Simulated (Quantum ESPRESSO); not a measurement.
```
! title: E(M) of EuSe
! method: PBE; plane waves with SSSP 1.3 efficiency PBE potentials, no spin-orbit coupling (and 1 further level or step)
! program: Quantum ESPRESSO 7.5
! settings of one run: SSSP 1.3 efficiency PBE, cutoff 612.26 eV, 6×6×6 k-mesh, 22 bands, fermi-dirac occupations, smearing width 0.136 eV, collinear spin, SCF threshold 4.00e-9, starting moments 7 0 μB
! cost: 11 runs, 23 min in all on 2 MPI ranks of Arm Neoverse V2, shared host (the runs of this entry)
! notes: The run is spin-polarised, with a total moment of 6.94 μB a cell (absolute 7.07). Known weakness: open f shell state may not be lowest. The cell holds one seeded atom, so opposed orders, which may lie lower, cannot form in it. Without a U the 4f states are treated as itinerant, which they seldom are.
! moment of the free run: 6.94 μB a cell
! energy at zero total moment: 6513 meV a cell over the lowest
! ΔE/ΔM² from the lowest point to 8.20 and to 5.86 μB: 1353 and 679 meV/μB²
CELL_PARAMETERS angstrom
0.00000 3.09550 3.09550
3.09550 0.00000 3.09550
3.09550 3.09550 0.00000
ATOMIC_POSITIONS crystal
Eu 0.00000 0.00000 0.00000
Se 0.50000 0.50000 0.50000
```

[Logs and program files are shortened in this print: banners, set-up blocks, solver, clock and traceback lines can be left out without a mark of their own.]

[Logs are printed without paths, hosts, clocks, repeated set-up lines and the standing remarks that a program may print on its own settings, such as how far it seeks lower states.]

[Hosts, paths, dates, database ids (printed as entryN), source tags and the programs' standing remarks are cut or masked in the printed files.]

[Where a cell is said to come from a database of computed structures, the database is the Materials Project.]
